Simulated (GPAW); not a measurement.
# Bands by layer and vacuum level of bilayer GeS2, part 2 of 4

Aim: the bands that angle-resolved photoemission would see on bilayer GeS2, and the vacuum level.

GPAW 26.7.0; DFT, PBEsol, PAW datasets of GPAW, plane waves, scalar-relativistic.

So far, gap on the k-mesh (eV): step 2 (the crystal that the slab is cut from) 1.04.

### Step 3. Relaxing the atoms

System of this step: GeS2. The cell holds 6 atoms: 4 S and 2 Ge. Cell: a = 3.487 Å, b = 3.487 Å, c = 23.500 Å, α = 90.0°, β = 90.0°, γ = 90.0°. It derives from GeS2. How the cell was made: sheets cut from a layered crystal; 2 sheets. Regions: L1, 1 atom (1 S); L2, 1 atom (1 Ge); L3, 1 atom (1 S); rest, 3 atoms (2 S and 1 Ge). Vacuum lies along c.

The cut or typed positions aren't at rest, and spectra shift with geometry, so the relaxation comes first.

run.py

```python
import json
import numpy as np
from ase import Atoms
from ase.parallel import paropen
from gpaw import GPAW, PW, FermiDirac, Mixer, MixerDif, setup_paths
from ase.constraints import FixAtoms
from ase.optimize import BFGS

setup_paths.insert(0, '.')
atoms = Atoms(['S', 'Ge', 'S', 'S', 'Ge', 'S'],
              cell=[[3.48735, 0.0, 0.0], [0.0, 3.48735, 0.0], [0.0, 0.0, 23.500185]],
              scaled_positions=[[0.5, 0.0, 0.680854], [0.5, 0.5, 0.621067], [0.0, 0.5, 0.561281], [0.5, 0.0, 0.438719], [0.0, 0.0, 0.378933], [0.0, 0.5, 0.319146]],
              pbc=(True, True, True))
params = dict(mode=PW(420),
              xc='PBEsol',
              kpts={'size': (6, 6, 1), 'gamma': True},
              occupations=FermiDirac(0.02),
              nbands=-8,
              maxiter=200,
              txt='gs.txt',
              mixer=Mixer(0.05, 8, 80))
atoms.calc = calc = GPAW(**params)
opt = BFGS(atoms, trajectory='relax.traj', logfile='relax.log')
done = opt.run(fmax=0.03, steps=45)
atoms.get_potential_energy()
ef = calc.get_fermi_level()
nk, ns = len(calc.get_ibz_k_points()), calc.get_number_of_spins()
out = dict(free=atoms.get_potential_energy(force_consistent=True), ef=ef, nel=calc.get_number_of_electrons(), cell=atoms.cell[:], frac=atoms.get_scaled_positions(wrap=False),
           eig=[[calc.get_eigenvalues(k, s) for k in range(nk)] for s in range(ns)], forces=atoms.get_forces(apply_constraint=False), done=bool(done))
out['v'] = calc.get_electrostatic_potential().mean(axis=(0, 1))
with paropen('out.json', 'w') as f:
    json.dump(out, f, default=lambda a: a.tolist())
```

Command:

```
gpaw-setup -f PBEsol S > setup.log
gpaw-setup -f PBEsol Ge > setup.log
OMP_NUM_THREADS=1 mpirun -n 4 gpaw python run.py > run.log
```

Numbers of over 12 decimals in the logs are rounded to 6 here.

The program printed:

```text
__  _  _
 | _ |_)|_||  |
 |__||  | ||/\| - 26.7.0

units:  Angstrom and eV
cores:  4
OpenMP: True

Versions:

Paths:

Git-hashes:

OMP_NUM_THREADS: 1

Environment variables:
  GPAW_CPUPY:          False
  GPAW_DEBUG:          False
  GPAW_MPI_BACKEND:    cgpaw
  GPAW_MPI_OPTIONS:    None
  GPAW_NO_C_EXTENSION: False
  GPAW_NO_GPU_MPI:     False
  GPAW_TRACE:          False
  GPAW_USE_GPUS:       False

Input parameters:
  mode=PW(ecut=420.0),
  kpts=MonkhorstPack(size=(6, 6, 1), gamma=True),
  maxiter=200,
  mixer=Pulay(name='pulay', nmaxold=8, beta=0.05, weight=80, sigma=0.015, g_ss=None),
  nbands=-8,
  occupations=Occupations(name='fermi-dirac', width=0.02, fixmagmom=False),
  xc=XC(name='PBEsol')

Diagonalizing LCAO Hamiltonian
Converting LCAO to pw mode
   .--------.
  /|        |
 * |        |
 | |        |
 | |        |
 | |        |
 | |        |
 | |        |
 | |        |
 | |        |
 | |        |
 | |  S     |
 | |   Ge   |
 | |        |
 |S|        |
 | |        |
 | |        |
 | |        |
 | |  S     |
 | |        |
 Ge|        |
 |S|        |
 | |        |
 | |        |
 | |        |
[...]
| .--------.
 |/        /
 *--------*

Atoms  # Å, Bohr magnetons
|   | symbol |        x |        y |         z |    initial magnetic moments |
|---|--------|----------|----------|-----------|-----------------------------|
| 0 |      S | 1.743675 | 0.000000 | 16.000195 | ( 0.0000,  0.0000,  0.0000) |
| 1 |     Ge | 1.743675 | 1.743675 | 14.595189 | ( 0.0000,  0.0000,  0.0000) |
| 2 |      S | 0.000000 | 1.743675 | 13.190207 | ( 0.0000,  0.0000,  0.0000) |
| 3 |      S | 1.743675 | 0.000000 | 10.309978 | ( 0.0000,  0.0000,  0.0000) |
| 4 |     Ge | 0.000000 | 0.000000 |  8.904996 | ( 0.0000,  0.0000,  0.0000) |
| 5 |      S | 0.000000 | 1.743675 |  7.499990 | ( 0.0000,  0.0000,  0.0000) |

Unit cell  # Å
| periodic |        x |        y |         z |   lengths |    angles |
|----------|----------|----------|-----------|-----------|-----------|
|      yes | 3.487350 | 0.000000 |  0.000000 |  3.487350 | 90.000000 |
|      yes | 0.000000 | 3.487350 |  0.000000 |  3.487350 | 90.000000 |
|      yes | 0.000000 | 0.000000 | 23.500185 | 23.500185 | 90.000000 |

Number of symmetries: 4
Symmetry operations  # r_c * U_cc + t_c -> r_c
|   | kind |            matrix            |
|---|------|------------------------------|
| 0 |  E   |  1, 0, 0,  0, 1, 0,  0, 0, 1 |
| 1 |  σ   |  1, 0, 0,  0,-1, 0,  0, 0, 1 |
| 2 |  σ   | -1, 0, 0,  0, 1, 0,  0, 0, 1 |
| 3 |  C2  | -1, 0, 0,  0,-1, 0,  0, 0, 1 |

BZ-sampling:
  Number of BZ points: 36
  Number of IBZ points: 16

  Monkhorst-Pack size: [6, 6, 1]
  Monkhorst-Pack shift: [0.083333, 0.083333, 0.0]

K-points  # in reciprocal-cell coordinates
|     |                                coordinates |     weight |
|-----|--------------------------------------------|------------|
|   0 | (  0.00000000,   0.00000000,   0.00000000) | 0.02777778 |
|   1 | (  0.00000000,   0.16666667,   0.00000000) | 0.05555556 |
|   2 | (  0.00000000,   0.33333333,   0.00000000) | 0.05555556 |
|   3 | (  0.00000000,   0.50000000,   0.00000000) | 0.02777778 |
|   4 | (  0.16666667,   0.00000000,   0.00000000) | 0.05555556 |
|   5 | (  0.16666667,   0.16666667,   0.00000000) | 0.11111111 |
|   6 | (  0.16666667,   0.33333333,   0.00000000) | 0.11111111 |
|   7 | (  0.16666667,   0.50000000,   0.00000000) | 0.05555556 |
|   8 | (  0.33333333,   0.00000000,   0.00000000) | 0.05555556 |
|   9 | (  0.33333333,   0.16666667,   0.00000000) | 0.11111111 |
| ... |                                            |            |
|  15 | (  0.50000000,   0.50000000,   0.00000000) | 0.02777778 |

Plane wave coefficients: 5656
Cutoff: 420.0 eV

Spin-components: 1 (collinear spins)
Bands:           24
Projectors:      30
Spin-degeneracy: 2
Datatype:        complex128

  Storage: CPU
  Wave functions: 34_031_616 bytes (8_507_904 per core)
  Projectors: 35_449_600 bytes (8_862_400 per core)

Parallelization:
  kpt:    4
  domain: 1
  band:   1

Density:
  Valence electrons: 32.0
  Components: 1
  Grid points: [ 18  18 112]
  Charge: 0.0  # |e|

Potential:
  Grid points: [ 18  18 112]

species:
  S:
    name:    Sulfur
    Z:       16.0
    valence: 6
    core:    10
    charge:  0.0  # [|e|]
    compensation charges:
      type: gauss
      rc: 0.24  # [Å]
      lmax: 2
    cutoffs:
      filter: 1.77  # [Å]
      core: 1.66  # [Å]
    projectors
    | kind |    occ | energy [eV] | rcut [Å] |
    |------|--------|-------------|----------|
    |   3s |  2.000 |     -17.192 |    0.974 |
    |   3p |  4.000 |      -6.978 |    0.979 |
    |    s |        |      10.020 |    0.974 |
    |    p |        |      20.234 |    0.979 |
    |    d |        |       0.000 |    0.900 |

    Using partial waves for S as LCAO basis

  Ge:
    name:    Germanium
    Z:       32.0
    valence: 4
    core:    28
    charge:  0.0  # [|e|]
    compensation charges:
      type: gauss
      rc: 0.32  # [Å]
      lmax: 2
    cutoffs:
      filter: 1.77  # [Å]
      core: 3.42  # [Å]
    projectors
    | kind |    occ | energy [eV] | rcut [Å] |
    |------|--------|-------------|----------|
    |   4s |  2.000 |     -11.738 |    1.005 |
    |   4p |  2.000 |      -3.898 |    1.005 |
    |    s |        |      15.473 |    1.005 |
    |    p |        |      23.314 |    1.005 |
    |    d |        |       0.000 |    1.005 |

    Using partial waves for Ge as LCAO basis

Reference energy: -157472.317195  # eV

eigensolver:
  PPCG
  Converge bands: occupied
  niter=2

density mixing:
  Pulay-Mixer
  Linear mixing parameters: 0.05
  Old densities: 8
  Fourier metric: weight=80, sigma=0.015

occupation numbers:
  Fermi-Dirac:
    width: 0.0200  # eV

poisson solver:
  ecut: 3360.0  # eV

xc functional:
  name: PBEsol with 2 nearest neighbor stencil

Initialization done in: 2.975 s

convergence criteria:
- Maximum [total energy] change in last 3 cyles: 0.0005 eV / valence electron
- Maximum integral of absolute [dens]ity change: 0.0001 electrons / valence electron
- Maximum integral of absolute [eigenst]ate change: 4e-08 eV^2 / valence electron
maximum number of iterations: 200

SCF iterations
|iter     |     time |      energy | eigst |  dens |
|---------|----------|-------------|-------|-------|
|iter:   1|       0s |  -29.826706 | -0.09 |       |
|iter:   2|       2s |  -29.691338 | -1.66 | -0.94 |
|iter:   3|       3s |  -29.053408 | -1.81 | -0.97 |
|iter:   4|       4s |  -29.012474 | -2.63 | -1.26 |
|iter:   5|       5s |  -28.975094 | -2.28 | -1.40 |
[...]
Force computation time: 0.337  # s
   .--------.
  /|        |
 * |        |
[...]
| |  S     |
 | |   Ge   |
[...]
|S|        |
[...]
| |  S     |
[...]
Ge|        |
 |S|        |
[...]
| .--------.
 |/        /
 *--------*

Atoms  # Å, Bohr magnetons
|   | symbol |         x |         y |         z |    initial magnetic moments |
|---|--------|-----------|-----------|-----------|-----------------------------|
| 0 |      S |  1.743675 |  0.000000 | 16.020298 | ( 0.0000,  0.0000,  0.0000) |
| 1 |     Ge |  1.743675 |  1.743675 | 14.595686 | ( 0.0000,  0.0000,  0.0000) |
| 2 |      S |  0.000000 |  1.743675 | 13.168386 | ( 0.0000,  0.0000,  0.0000) |
| 3 |      S |  1.743675 |  0.000000 | 10.331799 | ( 0.0000,  0.0000,  0.0000) |
| 4 |     Ge |  0.000000 | -0.000000 |  8.904499 | ( 0.0000,  0.0000,  0.0000) |
| 5 |      S | -0.000000 |  1.743675 |  7.479887 | ( 0.0000,  0.0000,  0.0000) |

Unit cell  # Å
| periodic |        x |        y |         z |   lengths |    angles |
|----------|----------|----------|-----------|-----------|-----------|
|      yes | 3.487350 | 0.000000 |  0.000000 |  3.487350 | 90.000000 |
|      yes | 0.000000 | 3.487350 |  0.000000 |  3.487350 | 90.000000 |
|      yes | 0.000000 | 0.000000 | 23.500185 | 23.500185 | 90.000000 |

Initialization done in: 0.580 s

convergence criteria:
- Maximum [total energy] change in last 3 cyles: 0.0005 eV / valence electron
- Maximum integral of absolute [dens]ity change: 0.0001 electrons / valence electron
- Maximum integral of absolute [eigenst]ate change: 4e-08 eV^2 / valence electron
maximum number of iterations: 200

SCF iterations
|iter     |     time |      energy | eigst |  dens |
|---------|----------|-------------|-------|-------|
|iter:   1|      29s |  -29.078429 | -2.39 |       |
|iter:   2|      31s |  -29.031488 | -3.72 | -1.80 |
|iter:   3|      32s |  -28.990234 | -3.20 | -1.97 |
|iter:   4|      33s |  -28.975429 | -3.41 | -2.25 |
|iter:   5|      35s |  -28.972443 | -4.08 | -2.69 |
|iter:   6|      36s |  -28.969303c| -4.15 | -2.58 |
|iter:   7|      38s |  -28.969231c| -5.19 | -2.81 |
|iter:   8|      40s |  -28.969011c| -4.79 | -2.90 |
|iter:   9|      42s |  -28.969007c| -6.35 | -3.41 |
|iter:  10|      43s |  -28.968996c| -6.24 | -3.48 |
|iter:  11|      45s |  -28.968996c| -7.83c| -4.14c|

Converged in 11 steps
SCF loop duration: 17.177 s (1.562 s/step)
Energy contributions relative to reference atoms: (reference = -157472.317195)

Energy contributions:
  Kinetic:          39.573919
  Coulomb:         -38.098340
  Zero:              0.178156
  External:          0.000000
  Xc:              -30.622731
  Entropy:          -0.000000
  Spinorbit:         0.000000
  ----------------------------
  Free energy:     -28.968996
  Extrapolated:    -28.968996

dipole moment: (-33.723556, -33.723556, 0.002070)  # |e|*Ang

Fermi level: -0.573
Eigenvalues  # (at kpt = [0.000, 0.000, 0.000])
| band index |      eig [eV] | occ [0-2] |
|------------|---------------|-----------|
[...]
|        ... |               |           |
[...]
Gap: 1.174 eV
Transition (v -> c):
  (s=0, k=3, n=15, [0.00, 0.50, 0.00]) -> (s=0, k=0, n=16, [0.00, 0.00, 0.00])
Direct/indirect transitions are different
Direct gap: 1.479 eV
Transition at: (s=0, k=0, n=15, [0.00, 0.00, 0.00])

Forces  # eV/Ang
|       x |       y |        z |
|---------|---------|----------|
| 0.00000 | 0.00000 | -0.08976 |  # S    0
| 0.00000 | 0.00000 | -0.01748 |  # Ge   1
| 0.00000 | 0.00000 |  0.07894 |  # S    2
| 0.00000 | 0.00000 | -0.07894 |  # S    3
| 0.00000 | 0.00000 |  0.01748 |  # Ge   4
| 0.00000 | 0.00000 |  0.08976 |  # S    5

Force computation time: 0.364  # s
   .--------.
  /|        |
 * |        |
[...]
| |  S     |
 | |   Ge   |
[...]
|S|        |
[...]
| |  S     |
 | |        |
 Ge|        |
 |S|        |
 | |        |
 | |        |
 | |        |
 | |        |
 | |        |
 | |        |
 | |        |
 | .--------.
 |/        /
 *--------*

Atoms  # Å, Bohr magnetons
|   | symbol |         x |        y |         z |    initial magnetic moments |
|---|--------|-----------|----------|-----------|-----------------------------|
| 0 |      S |  1.743675 | 0.000000 | 16.014500 | ( 0.0000,  0.0000,  0.0000) |
| 1 |     Ge |  1.743675 | 1.743675 | 14.595433 | ( 0.0000,  0.0000,  0.0000) |
| 2 |      S |  0.000000 | 1.743675 | 13.174420 | ( 0.0000,  0.0000,  0.0000) |
| 3 |      S |  1.743675 | 0.000000 | 10.325765 | ( 0.0000,  0.0000,  0.0000) |
| 4 |     Ge |  0.000000 | 0.000000 |  8.904752 | ( 0.0000,  0.0000,  0.0000) |
| 5 |      S | -0.000000 | 1.743675 |  7.485685 | ( 0.0000,  0.0000,  0.0000) |

Unit cell  # Å
| periodic |        x |        y |         z |   lengths |    angles |
|----------|----------|----------|-----------|-----------|-----------|
|      yes | 3.487350 | 0.000000 |  0.000000 |  3.487350 | 90.000000 |
|      yes | 0.000000 | 3.487350 |  0.000000 |  3.487350 | 90.000000 |
|      yes | 0.000000 | 0.000000 | 23.500185 | 23.500185 | 90.000000 |

Initialization done in: 0.583 s

convergence criteria:
- Maximum [total energy] change in last 3 cyles: 0.0005 eV / valence electron
- Maximum integral of absolute [dens]ity change: 0.0001 electrons / valence electron
- Maximum integral of absolute [eigenst]ate change: 4e-08 eV^2 / valence electron
maximum number of iterations: 200

SCF iterations
|iter     |     time |      energy | eigst |  dens |
|---------|----------|-------------|-------|-------|
|iter:   1|      47s |  -28.981847c| -3.35 |       |
|iter:   2|      49s |  -28.976959c| -4.66 | -2.30 |
|iter:   3|      51s |  -28.972491c| -4.14 | -2.46 |
|iter:   4|      53s |  -28.971062c| -4.49 | -2.74 |
|iter:   5|      55s |  -28.970598c| -4.72 | -3.18 |
|iter:   6|      57s |  -28.970296c| -4.95 | -3.01 |
|iter:   7|      59s |  -28.970285c| -6.49 | -3.26 |
|iter:   8|      61s |  -28.970265c| -6.12 | -3.36 |
|iter:   9|      63s |  -28.970265c| -7.65c| -3.83 |
|iter:  10|      65s |  -28.970264c| -7.56c| -3.84 |
|iter:  11|      67s |  -28.970263c| -7.09 | -3.99 |
|iter:  12|      68s |  -28.970263c| -7.96c| -4.70c|

Converged in 12 steps
SCF loop duration: 21.878 s (1.823 s/step)
Energy contributions relative to reference atoms: (reference = -157472.317195)

Energy contributions:
  Kinetic:          40.974027
  Coulomb:         -39.262567
  Zero:              0.175585
  External:          0.000000
  Xc:              -30.857307
  Entropy:          -0.000000
  Spinorbit:         0.000000
  ----------------------------
  Free energy:     -28.970263
  Extrapolated:    -28.970263

dipole moment: (-33.722043, -33.722043, 0.001257)  # |e|*Ang

Fermi level: -0.218
Eigenvalues  # (at kpt = [0.000, 0.000, 0.000])
| band index |      eig [eV] | occ [0-2] |
|------------|---------------|-----------|
[...]
|        ... |               |           |
[...]
|         16 |         0.179 |     0.000 |
|         17 |         0.689 |     0.000 |
|         18 |         0.812 |     0.000 |
|         19 |         0.934 |     0.000 |
|         20 |         4.076 |     0.000 |
|         21 |         4.207 |     0.000 |
|         22 |         4.544 |     0.000 |
|         23 |         4.659 |     0.000 |

Gap: 1.188 eV
Transition (v -> c):
  (s=0, k=3, n=15, [0.00, 0.50, 0.00]) -> (s=0, k=0, n=16, [0.00, 0.00, 0.00])
Direct/indirect transitions are different
Direct gap: 1.494 eV
Transition at: (s=0, k=0, n=15, [0.00, 0.00, 0.00])

Forces  # eV/Ang
|       x |       y |        z |
|---------|---------|----------|
| 0.00000 | 0.00000 | -0.02155 |  # S    0
| 0.00000 | 0.00000 | -0.00903 |  # Ge   1
| 0.00000 | 0.00000 |  0.00491 |  # S    2
| 0.00000 | 0.00000 | -0.00491 |  # S    3
| 0.00000 | 0.00000 |  0.00903 |  # Ge   4
| 0.00000 | 0.00000 |  0.02155 |  # S    5

Force computation time: 0.350  # s
```

Wall time 75 s (4 MPI ranks of Intel Xeon Platinum 8259CL at 2.50GHz (Skylake/Cascade Lake), shared host); 5 min of CPU time.

Relaxation path:

| step | energy less that of the first step (eV) | largest force (eV/Å) |
| --- | --- | --- |
| 1 | 0.0000 | 0.2185 |
| 2 | -0.0021 | 0.1786 |
| 3 | -0.0045 | 0.0898 |
| 4 | -0.0057 | 0.0216 |

The atoms that moved most (Å):

| atom | dx | dy | dz | length |
| --- | --- | --- | --- | --- |
| S4 | 0.000 | 0.000 | 0.016 | 0.016 |
| S3 | 0.000 | 0.000 | -0.016 | 0.016 |
| S1 | 0.000 | 0.000 | 0.014 | 0.014 |
| S6 | 0.000 | 0.000 | -0.014 | 0.014 |

Final coordinates:

```xyz
6
Lattice="3.4874 0.0000 0.0000 0.0000 3.4874 0.0000 0.0000 0.0000 23.5002" Properties=species:S:1:pos:R:3
S     1.7437    0.0000   16.0145
Ge    1.7437    1.7437   14.5954
S     0.0000    1.7437   13.1744
S     1.7437    0.0000   10.3258
Ge    0.0000    0.0000    8.9048
S     0.0000    1.7437    7.4857
```

A gap read on the k-mesh alone can miss the band edges.

This step gave:

```yaml
free_energy: -28.97 eV
fermi_energy: -0.2182 eV
gap_on_the_k_mesh: 1.188 eV
ionisation_potential_upper_face: 5.645 eV
upper_vacuum_level_less_the_lowest_empty_level_kohn_sham_affinity: 4.457 eV
ionisation_potential_lower_face: 5.645 eV
```

The relaxation ends 1.0 meV an atom lower, with a reported largest force of 0.022 eV/Å.

(Continued in part 3 of 4.)

[Logs are printed without paths, hosts, clocks, repeated set-up lines and the standing remarks that a program may print on its own settings, such as how far it seeks lower states.]

[Hosts, paths, dates, database ids (printed as entryN), source tags and the programs' standing remarks are cut or masked in the printed files.]

[Maps of the electrostatic potential energy from the unnamed code leave out the sawtooth potential of an applied field or a dipole correction, so their vacuum need not be flat; work functions include it.]
